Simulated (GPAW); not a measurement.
# Plasmon energy and dispersion of cubic BAs from the electron energy-loss peak at four momentum transfers

Electron energy-loss spectroscopy sees the valence plasmon of boron arsenide as a broad peak that moves upward with momentum transfer. A spectrometer accepts a range of momenta, so both the long-wave energy and the rate of this shift are needed to interpret a spectrum. Here they are drawn from four computed spectra, compared with the free-electron gas, and used to predict the peak at a fifth momentum transfer. The first attempt at the dispersion coefficient contains an error, which is found and corrected further on.

## Why a straight line in q²

A plasmon is a zero of the longitudinal dielectric function. For free electrons, the Lindhard function expanded for small $qv_F/\omega$ is

$$\varepsilon=1-\frac{\omega_p^2}{\omega^2}\left[1+\frac35\left(\frac{qv_F}{\omega}\right)^2+\dots\right].$$

Setting it to zero, with $\omega\approx\omega_p$ inside the bracket, gives $\omega^2=\omega_p^2+\tfrac35v_F^2q^2$. Expanding the square root and using $v_F^2=2E_F/m_0$ gives

$$E(q)=E_p+\alpha\frac{\hbar^2q^2}{m_0},\qquad \alpha_{\rm RPA}=\frac35\frac{E_F}{E_p}.$$

Terms in $q^4$ have been dropped. For the crystal the form is kept, but the intercept $E_0$ and the slope $b$ are fitted.

| quantity | symbol | value | unit | origin |
| --- | --- | --- | --- | --- |
| valence s and p electrons in the cell | $N_e$ | 8 | – | from the formula |
| volume of the cell | $V$ | 27.25 | Å³ | from the cell |
| withheld momentum transfer | $q^*$ | 0.949 | 1/Å | setting of the series |

Constants: $\hbar^2/2m_0$ = 3.81 eV Å²; $e^2/4\pi\varepsilon_0$ = 14.4 eV Å.

The crystal is the cubic zinc-blende phase; its starting structure came from the Crystallography Open Database. The loss spectra were computed by linear-response TDDFT in the random-phase approximation, with local fields, on PBE states. Each was smoothed with a Gaussian of 0.7 eV. The peak energy $E$ is the centre of the part above half height, weighted with the square of the loss.

Fitted rows; E is the centre of the peak above half height, weighted with the square of the loss, after smoothing with a Gaussian of 0.7 eV; u = q² less its mean, w = E less its mean; the sums of the last two columns are S_xx and S_xy (computed: GPAW 26.7.0, DFT, PBE, plane-wave PAW (GPAW data sets), scalar-relativistic, linear-response TDDFT, finite momentum transfer):

| q (1/Å) | width at half height (eV) | q² (1/Å²) | E (eV) | u | w | u² | u·w |
| --- | --- | --- | --- | --- | --- | --- | --- |
| 0.190 | 6.0 | 0.0361 | 21.56 | −0.23427 | −0.698 | 0.05488 | 0.16352 |
| 0.380 | 5.2 | 0.1444 | 21.98 | −0.12597 | −0.278 | 0.01587 | 0.03502 |
| 0.570 | 4.9 | 0.3249 | 22.44 | 0.05453 | 0.182 | 0.00297 | 0.00992 |
| 0.759 | 5.7 | 0.5761 | 23.05 | 0.30573 | 0.792 | 0.09347 | 0.24214 |
| sum |  | 1.0815 | 89.03 |  |  | 0.16719 | 0.45060 |
| mean |  | 0.27037 | 22.258 |  |  |  |  |

## The fit

With $X=q^2$ and $Y=E$, the least-squares slope is

$$b=\frac{S_{xy}}{S_{xx}}=\frac{0.45060}{0.16719}=2.70\ \text{eV Å}^2,$$

and the intercept is

$$E_0=\bar Y-b\bar X=22.258-2.70\times0.27037=21.528\ \text{eV}.$$

Residuals of the line, E less (intercept + slope × q²) (arithmetic):

| q² | E | line | residual |
| --- | --- | --- | --- |
| 0.0361 | 21.56 | 21.625 | −0.065 |
| 0.1444 | 21.98 | 21.918 | 0.062 |
| 0.3249 | 22.44 | 22.405 | 0.035 |
| 0.5761 | 23.05 | 23.083 | −0.033 |

The scatter $s$ is found by squaring the four residuals, dividing their sum by $n-2=2$ and taking the root: $s=0.072$ eV. The residuals are negative at both ends and positive between, which suggests some curvature, but they are no larger than the doubt of about a tenth of an eV in each peak centre.

The dispersion coefficient follows by dividing the slope by the electron's kinetic constant:

$$\alpha=\frac{2.70}{3.8100}=0.709.$$

## The free-electron gas at the same density

Eight valence electrons per cell give

$$E_p=\sqrt{4\pi\,\frac{e^2}{4\pi\varepsilon_0}\,2\,\frac{\hbar^2}{2m_0}\,\frac{N_e}{V}}=\sqrt{4\pi\times14.400\times2\times3.8100\times\frac{8}{27.25}}=20.12\ \text{eV},$$

$$E_F=\frac{\hbar^2}{2m_0}\left(3\pi^2\frac{N_e}{V}\right)^{2/3}=3.8100\left(3\pi^2\times\frac{8}{27.25}\right)^{2/3}=16.11\ \text{eV},$$

$$\alpha_{\rm RPA}=0.6\times\frac{16.11}{20.12}=0.480.$$

The mode meets the electron-hole continuum near $\omega_p/v_F$, or

$$q_c\approx\frac{E_p}{2\sqrt{E_F\,\hbar^2/2m_0}}=\frac{20.12}{2\sqrt{16.11\times3.8100}}=1.28\ \text{Å}^{-1}.$$

The withheld momentum transfer lies below this estimate, though not far enough below to make the dropped terms negligible in advance.

## The withheld momentum transfer

Here $X^*=0.9490^2=0.9006\ \text{Å}^{-2}$. The fitted line gives

$$E^*=21.528+2.70\times0.9006=23.96\ \text{eV}.$$

The same intercept with the free-electron slope gives

$$E^*_{\rm RPA}=E_0+2\alpha_{\rm RPA}\frac{\hbar^2}{2m_0}X^*=21.528+2\times0.480\times3.8100\times0.9006=24.82\ \text{eV}.$$

The standard error of the fitted prediction is

$$\sigma_{\rm pred}=s\sqrt{1+\frac1n+\frac{(X^*-\bar X)^2}{S_{xx}}}=0.072\sqrt{1+\frac14+\frac{(0.9006-0.27037)^2}{0.16719}}=0.14\ \text{eV}.$$

With so few computed points, whose scatter is misfit and rounding, it is a guide without a confidence level.

## A contradiction, and its cause

The two predictions start from the same intercept, and the free-electron one ends higher. The free-electron line is therefore steeper. Yet the coefficients found above, 0.709 for the crystal and 0.480 for the gas, say the opposite.

The fault is in the crystal's coefficient. The definition multiplies $\alpha$ by $\hbar^2/m_0$, whereas the slope was divided by $\hbar^2/2m_0$. The free-electron prediction contains the necessary factor of 2. Corrected, the coefficient is

$$\alpha=\frac{b}{2(\hbar^2/2m_0)}=\frac{2.70}{2\times3.8100}=0.354.$$

The slope, the intercept and both predictions are unaffected.

| quantity | this estimate | held against | unit | estimate less reference |
| --- | --- | --- | --- | --- |
| peak at the withheld q, fitted line | 23.96 | 23.96 (a) | eV | 0 |
| the same, free-electron slope | 24.82 | 23.96 (a) | eV | +0.86 |
| free-electron plasmon energy, against the intercept | 20.12 | 21.53 (b) | eV | −1.4 (−6.5 %) |
| free-electron α, against the fitted one | 0.480 | 0.354 (b) | – | +0.126 (+36 %) |

(a) Full calculation of the withheld momentum transfer, by GPAW 26.7.0, DFT, PBE, plane-wave PAW (GPAW data sets), scalar-relativistic, linear-response TDDFT, finite momentum transfer.

(b) The fit above.

## What the comparison shows

The fitted line agrees with the full calculation at the withheld point. Agreement to the last printed digit is partly luck, given the standard error. A steady downward curvature continuing from the residuals would have put that peak below the line, so the test gives no support for such a term. It checks the extrapolation within one computational method, not the method against a measured spectrum.

The free-electron plasmon energy is 1.4 eV below the intercept. Binding explains the sign: electrons with a restoring frequency $\omega_g$ have $\varepsilon=1-\omega_p^2/(\omega^2-\omega_g^2)$, whose zero is at $\omega^2=\omega_p^2+\omega_g^2$. The shift requires $\hbar\omega_g$ of roughly 8 eV. This is a reasonable size for the mean separation of bonding and antibonding states, which is much larger than the indirect fundamental gap. Core polarisation would lower the plasmon and cannot cause the excess.

The free-electron dispersion is too steep, which puts its prediction 0.86 eV too high. If binding left the $q^2$ term in $\omega^2$ unchanged, the higher $E_0$ would reduce $\alpha$ by about 7%, only about a quarter of the reduction needed. The rest is conjecturally due to interband transitions under the broad peak. Exchange and correlation in the response are absent from both coefficients, so they do not explain the difference; including them would flatten the dispersion further.

The momentum transfers all lie along a body diagonal of the cubic cell, and the fitted $\alpha$ belongs to that direction. Cubic symmetry makes $E_0$ the same in all directions, but not the $q^2$ coefficient.

## The input that limits the accuracy

The limit is set by the peak centres, since each peak is 5 to 6 eV wide. Because $b=\sum u_iY_i/S_{xx}$, a shift $\delta Y_i$ of one centre changes the prediction by

$$\delta E^*=\left[\frac1n+\frac{(X^*-\bar X)u_i}{S_{xx}}\right]\delta Y_i.$$

For the last fitted row the bracket is about 1.4. An error of 0.1 eV there also changes $b$, and hence $\alpha$, by about 7%. The intercept depends most on the first row, taking up about 0.6 of any shift in it.

The cell volume matters much less. It does not enter the fit, and the free-electron values scale as $E_p\propto V^{-1/2}$ and $\alpha_{\rm RPA}\propto V^{-1/6}$, so no credible error in volume would remove the difference in dispersion.

Measured cost of this study's runs, whether or not they are used above (GPAW, PBE, BAs, 2 atoms, cutoff 500 eV), all on 1 thread of Intel Xeon Platinum 8488C (Sapphire Rapids), shared host:

| run | k-mesh | local-field cutoff | wall time |
| --- | --- | --- | --- |
| SCF | 8×8×8 | – | 4.1 s |
| states at fixed density | 12×12×12 | – | 16 s |
| loss spectrum | 12×12×12 | 50 eV | 20 s |

Each time is that of one step. Some steps read the files of earlier runs, which need not all be listed here.
